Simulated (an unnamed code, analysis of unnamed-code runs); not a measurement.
# TeO2 (P4_12_12), nudged elastic band: V_O hop (2.6 Å) (q = 0)

Aim: the barrier of one jump in TeO2 (P4_12_12) at charge 0: V_O hop (2.6 Å). The model is a cell of 48 host atoms with 1 O taken out; O is the atom that moves.

Main program and level: unnamed code; plane-wave PAW DFT, LDA; nudged elastic band between two relaxed defect structures.

Report form: the programs' logs are mostly left out.

### Step 1. The structure

The cell holds 47 atoms: 16 Te and 31 O. Cell: a = 9.969 Å, b = 9.969 Å, c = 9.969 Å, α = 123.2°, β = 123.2°, γ = 84.6°. It derives from TeO2 (space group P4_12_12). Nearest the centre at fractional (0.379, 0.252, 0.317): O33 at 1.31 Å, Te9 at 1.52 Å, O29 at 2.52 Å, Te1 at 2.74 Å, O19 at 2.87 Å, O45 at 2.93 Å, Te3 at 3.07 Å, Te13 at 3.20 Å.

The cell's shortest repeat is 9.5 Å.

### Step 2. Relaxation of the start point, charge 0

A barrier is counted from a minimum, so both ends are relaxed first. Small random displacements break the symmetry of the ideal sites, so that the defect can distort if it gains by it.

The input, q0.start/input.yaml:

```yaml
crystal:
  lattice:
    - [-4.74415802, 4.74415802, 7.37272066]
    - [4.74415802, -4.74415802, 7.37272066]
    - [4.74415802, 4.74415802, -7.37272066]
  atoms:
    - { symbol: Te, position: [0.24350387, 0.24350387, 0.98700774] }
    - { symbol: Te, position: [0.24350387, 0.74350387, 0.48700774] }
    - { symbol: Te, position: [0.74350387, 0.24350387, 0.48700774] }
    - { symbol: Te, position: [0.74350387, 0.74350387, 0.98700774] }
    - { symbol: Te, position: [0.11850387, 0.13149613, 0.5] }
    - { symbol: Te, position: [0.11850387, 0.63149613, 0.0] }
    - { symbol: Te, position: [0.61850387, 0.13149613, 0.0] }
    - { symbol: Te, position: [0.61850387, 0.63149613, 0.5] }
[... 35 atom lines left out ...]
    - { symbol: O, position: [0.40416877, 0.09807075, 0.94584436] }
    - { symbol: O, position: [0.40416877, 0.59807075, 0.44584436] }
    - { symbol: O, position: [0.90416877, 0.09807075, 0.44584436] }
    - { symbol: O, position: [0.90416877, 0.59807075, 0.94584436] }
basis:
  ecutwfc: 420
  xc_grid: 2
hamiltonian:
  xc: lda
kpoints:
  mp_grid: { grid: [1, 1, 1], shift: [0.25, 0.25, 0.25] }
scf:
  occupations: { method: fixed }
  max_iter: 60
output:
  forces: true
relax:
  f_tol: 0.02
  max_steps: 70
  random_displacement: { amplitude: 0.03, seed: 8426 }
```

Run with:

```console
$ dft run input.yaml --threads 8 --pin off --max-ram 14131MiB --backend cpu --events-out ev --progress --plain --runs-dir out
```

The job ended after 43 s (8 threads of Arm Neoverse V2, shared host; peak memory 1.2 GiB).

Relaxation path:

```csv
step,energy less that of the first step (eV),largest force component (eV/Å)
1,0.0000,1.3210
2,-0.5047,0.3684
3,-0.6050,0.2808
4,-0.5664,0.6082
5,-0.6492,0.0644
6,-0.6551,0.0578
7,-0.6410,0.1475
8,-0.6579,0.0316
9,-0.6584,0.0430
10,-0.6586,0.0426
11,-0.6588,0.0204
12,-0.6589,0.0170
```

Relaxation steps 4, 7 were tried and not accepted.

The atoms that moved most (Å, from the sites as typed, ahead of the random displacement, the mean shift of all atoms taken out):

```csv
atom,dx,dy,dz,length
Te9,-0.171,0.142,0.151,0.269
O27,0.116,-0.159,-0.106,0.224
O33,-0.125,0.049,0.055,0.145
O19,0.078,-0.079,-0.018,0.112
O40,0.091,0.027,-0.043,0.105
O46,0.061,-0.082,0.011,0.102
O44,-0.065,-0.064,-0.010,0.092
O43,0.015,0.067,0.024,0.073
```

Neighbours of O33 at the end:

```csv
atom,distance (Å)
Te13,1.909
Te9,2.157
Te1,2.617
O41,2.639
O17,2.680
O29,2.838
O31,2.857
O23,2.984
```

This step gave:

- free energy: -126416.9702 eV
- largest move from the ideal geometry of this structure, a common shift of the far atoms taken out: 0.2797 Å

The relaxation gained 0.659 eV and ended with a largest force component of 0.017 eV/Å.

### Step 3. Relaxation of the end point, charge 0

The end point is relaxed in the same cell and settings, so that the two energies compare.

The input, q0.end/input.yaml:

```yaml
crystal:
  lattice:
    - [-4.74415802, 4.74415802, 7.37272066]
    - [4.74415802, -4.74415802, 7.37272066]
    - [4.74415802, 4.74415802, -7.37272066]
  atoms:
    - { symbol: Te, position: [0.24350387, 0.24350387, 0.98700774] }
    - { symbol: Te, position: [0.24350387, 0.74350387, 0.48700774] }
    - { symbol: Te, position: [0.74350387, 0.24350387, 0.48700774] }
[... 5 atom lines left out ...]
    - { symbol: Te, position: [0.38149613, 0.36850387, 0.5] }
    - { symbol: Te, position: [0.38149613, 0.86850387, 0.0] }
[... 2 atom lines left out ...]
    - { symbol: Te, position: [0.00649613, 0.00649613, 0.01299226] }
[... 3 atom lines left out ...]
    - { symbol: O, position: [0.08332441, 0.02916877, 0.80609802] }
[... 1 atom line left out ...]
    - { symbol: O, position: [0.58332441, 0.02916877, 0.30609802] }
    - { symbol: O, position: [0.58332441, 0.52916877, 0.80609802] }
[... 8 atom lines left out ...]
    - { symbol: O, position: [0.40222639, 0.20832441, 0.55415564] }
[... 3 atom lines left out ...]
    - { symbol: O, position: [0.537067, 0.337332, 0.439523] }
[... 10 atom lines left out ...]
    - { symbol: O, position: [0.40416877, 0.09807075, 0.94584436] }
    - { symbol: O, position: [0.40416877, 0.59807075, 0.44584436] }
[... 1 atom line left out ...]
    - { symbol: O, position: [0.90416877, 0.59807075, 0.94584436] }
basis:
  ecutwfc: 420
  xc_grid: 2
hamiltonian:
  xc: lda
kpoints:
  mp_grid: { grid: [1, 1, 1], shift: [0.25, 0.25, 0.25] }
scf:
  occupations: { method: fixed }
  max_iter: 60
output:
  forces: true
relax:
  f_tol: 0.02
  max_steps: 70
  random_displacement: { amplitude: 0.03, seed: 8426 }
```

It took 31 s on 8 threads; peak memory 1.2 GiB.

The steps of the relaxation:

```csv
step,energy less that of the first step (eV),largest force component (eV/Å)
1,0.0000,1.5005
2,-0.5248,0.4123
3,-0.6433,0.2006
4,-0.6693,0.1367
5,-0.6171,0.3598
6,-0.6873,0.0519
7,-0.6872,0.0561
8,-0.6891,0.0276
9,-0.6896,0.0158
```

Relaxation steps 5, 7 were tried and not accepted.

The atoms that moved most (Å, from the sites as typed, ahead of the random displacement, the mean shift of all atoms taken out):

```csv
atom,dx,dy,dz,length
Te13,0.142,0.172,0.150,0.269
O33,-0.096,-0.112,-0.039,0.152
O41,0.045,0.122,0.051,0.140
O29,-0.077,-0.073,-0.018,0.107
O28,0.026,-0.093,-0.047,0.107
O20,-0.077,-0.064,0.008,0.101
O19,-0.061,0.061,-0.013,0.087
O25,0.066,-0.016,0.020,0.071
```

Neighbours of O33 at the end:

```csv
atom,distance (Å)
Te9,1.903
Te3,2.147
O27,2.673
O19,2.745
O45,2.771
Te8,2.797
O20,2.830
O29,2.886
```

This step gave:

```
free energy                                                                                       : -126416.9702 eV
largest move from the ideal geometry of this structure, a common shift of the far atoms taken out : 0.2687 Å
```

The relaxation gained 0.690 eV and ended with a largest force component of 0.016 eV/Å. The end lies within 1 meV of the start.

### Step 4. Nudged elastic band, charge 0

5 movable images are laid between the ends on a pair-potential path, which keeps atoms from colliding in the first guess. Each image feels the true force across the path and a spring force along it. The highest image is set to climb to the top of the path.

This step: plane-wave PAW DFT, LDA; nudged elastic band between two relaxed defect structures.

The input, q0.neb/input.yaml:

```yaml
crystal:
  lattice:
    - [-4.74415802, 4.74415802, 7.37272066]
    - [4.74415802, -4.74415802, 7.37272066]
    - [4.74415802, 4.74415802, -7.37272066]
  atoms:
    - { symbol: Te, position: [0.24196039, 0.24091942, 0.98489622] }
    - { symbol: Te, position: [0.24311447, 0.74072777, 0.48602211] }
    - { symbol: Te, position: [0.74011929, 0.24537437, 0.4878731] }
    - { symbol: Te, position: [0.74548508, 0.74399485, 0.98916358] }
    - { symbol: Te, position: [0.11680121, 0.13632602, 0.50193028] }
    - { symbol: Te, position: [0.11854456, 0.62908923, -0.00011264] }
    - { symbol: Te, position: [0.61466211, 0.13007959, -0.00216682] }
    - { symbol: Te, position: [0.62166203, 0.63416318, 0.50158236] }
    - { symbol: Te, position: [0.40650639, 0.36028502, 0.49670966] }
    - { symbol: Te, position: [0.3778371, 0.86582347, -0.00419762] }
    - { symbol: Te, position: [0.88225719, 0.36881117, 0.00155041] }
    - { symbol: Te, position: [0.87966662, 0.86513435, 0.49787251] }
    - { symbol: Te, position: [0.0106858, 0.00758386, 0.01497497] }
    - { symbol: Te, position: [0.00726835, 0.50214531, 0.51268585] }
    - { symbol: Te, position: [0.50495776, 0.00838403, 0.51274785] }
    - { symbol: Te, position: [0.50676058, 0.50724006, 0.01160013] }
    - { symbol: O, position: [0.07990808, 0.02862061, 0.80350769] }
    - { symbol: O, position: [0.08160699, 0.52827122, 0.30532708] }
    - { symbol: O, position: [0.573601, 0.03574102, 0.30578285] }
    - { symbol: O, position: [0.58881049, 0.52969868, 0.81228439] }
    - { symbol: O, position: [0.47582263, 0.0233396, 0.69459085] }
    - { symbol: O, position: [0.47854297, 0.53245682, 0.19808972] }
    - { symbol: O, position: [0.97782253, 0.03510102, 0.19914414] }
    - { symbol: O, position: [0.9678994, 0.52523905, 0.69102728] }
    - { symbol: O, position: [0.220256, 0.27843491, 0.80726688] }
    - { symbol: O, position: [0.21972846, 0.77478809, 0.30468111] }
    - { symbol: O, position: [0.69864387, 0.2815871, 0.30136229] }
    - { symbol: O, position: [0.72283856, 0.77731039, 0.80778664] }
    - { symbol: O, position: [0.39809362, 0.2022625, 0.55336547] }
    - { symbol: O, position: [0.40655466, 0.71075221, 0.05794976] }
    - { symbol: O, position: [0.90617717, 0.20777113, 0.05388532] }
    - { symbol: O, position: [0.89983856, 0.70552407, 0.55248953] }
    - { symbol: O, position: [0.22949461, 0.15675182, 0.18555443] }
    - { symbol: O, position: [0.21815194, 0.66505825, 0.69235308] }
    - { symbol: O, position: [0.71952596, 0.16806487, 0.6906321] }
    - { symbol: O, position: [0.72355966, 0.66321252, 0.19200895] }
    - { symbol: O, position: [0.04310733, 0.34792464, 0.94834128] }
    - { symbol: O, position: [0.04170557, 0.84798048, 0.44726239] }
    - { symbol: O, position: [0.54183624, 0.84667598, 0.94757559] }
    - { symbol: O, position: [0.15161149, 0.35204479, 0.56635915] }
    - { symbol: O, position: [0.15286921, 0.84324795, 0.05558939] }
    - { symbol: O, position: [0.6496588, 0.34303812, 0.05080191] }
    - { symbol: O, position: [0.6604677, 0.8486274, 0.56261974] }
    - { symbol: O, position: [0.39647163, 0.09001649, 0.93191245] }
    - { symbol: O, position: [0.4057002, 0.59541452, 0.44284907] }
    - { symbol: O, position: [0.89605019, 0.1047346, 0.44335234] }
    - { symbol: O, position: [0.90356476, 0.59520715, 0.94349138] }
basis:
  ecutwfc: 420
  xc_grid: 2
hamiltonian:
  xc: lda
kpoints:
  mp_grid: { grid: [1, 1, 1], shift: [0.25, 0.25, 0.25] }
scf:
  occupations: { method: fixed }
  max_iter: 60
output:
  forces: true
neb:
  images: 5
  f_tol: 0.05
  climbing: true
  initial_path: idpp
  max_iterations: 45
  order_check: true
  final_atoms:
    - { symbol: Te, position: [0.2452481, 0.24479524, 0.98687829] }
    - { symbol: Te, position: [0.2437458, 0.74189737, 0.48866741] }
    - { symbol: Te, position: [0.74192619, 0.23795076, 0.48383227] }
[... 5 atom lines left out ...]
    - { symbol: Te, position: [0.37753966, 0.36351268, 0.49445111] }
    - { symbol: Te, position: [0.38192314, 0.86518454, 0.00015426] }
[... 2 atom lines left out ...]
    - { symbol: Te, position: [0.03500661, 0.02988691, 0.04578736] }
[... 5 atom lines left out ...]
    - { symbol: O, position: [0.5890723, 0.02018746, 0.30581899] }
    - { symbol: O, position: [0.57734674, 0.5198532, 0.7909455] }
[... 6 atom lines left out ...]
    - { symbol: O, position: [0.72381484, 0.27286692, 0.3057567] }
[... 1 atom line left out ...]
    - { symbol: O, position: [0.39352837, 0.1973023, 0.53808486] }
[... 3 atom lines left out ...]
    - { symbol: O, position: [0.5228737, 0.32290172, 0.41738009] }
[... 10 atom lines left out ...]
    - { symbol: O, position: [0.40546153, 0.10172007, 0.94508786] }
    - { symbol: O, position: [0.40182074, 0.59133214, 0.44181902] }
[... 1 atom line left out ...]
    - { symbol: O, position: [0.90361059, 0.60097978, 0.94191176] }
```

Wall time 7.3 min (8 threads); peak memory 4.7 GiB; 43 min of CPU time.

The path, image by image:

```csv
image,path (Å),energy (eV),"O33: x, y, z (Å)"
0,0.000,0.0000,"0.535, 1.225, 1.480"
1,0.469,0.1582,"0.539, 1.372, 1.569"
2,0.939,1.2175,"0.577, 1.653, 1.871"
3,1.408,1.9184,"0.667, 1.934, 2.161"
4,1.993,1.0409,"0.706, 2.329, 2.504"
5,2.577,0.1632,"0.788, 2.719, 2.839"
6,3.162,0.0000,"1.031, 2.929, 3.158"
```

This step gave:

```
free energy      : -126415.0518 eV
barrier forward  : 1.918 eV
barrier backward : 1.918 eV
end less start   : 2.25e-5 eV
hop length       : 2.443 Å
```

Track of the atom that was set to move:

```csv
image,x (Å),y (Å),z (Å),nearest neighbour,distance (Å)
0,0.535,1.225,1.48,Te,1.909
1,0.539,1.372,1.569,Te,1.952
2,0.577,1.653,1.871,Te,1.973
3,0.667,1.934,2.161,Te,1.877
4,0.706,2.329,2.504,Te,1.853
5,0.788,2.719,2.839,Te,1.891
6,1.031,2.929,3.158,Te,1.903
```

The band met its tolerance of 0.05 eV/Å after 9 iterations, with image 3 on top (the start counts as 0). O33, which moves farthest between the ends, has 2 Te at 1.91 to 2.16 Å nearest at the start and 1 Te at 1.88 Å at the top. In at least one step between neighbouring images a covalent bond changes partner or an atom goes far. The images sample such a step coarsely, so the top may lie higher.

[end of part 1 of 2]

[Logs are printed without paths, hosts, clocks, repeated set-up lines and the standing remarks that a program may print on its own settings, such as how far it seeks lower states.]

[Hosts, paths, dates, database ids (printed as entryN), source tags and the programs' standing remarks are cut or masked in the printed files.]
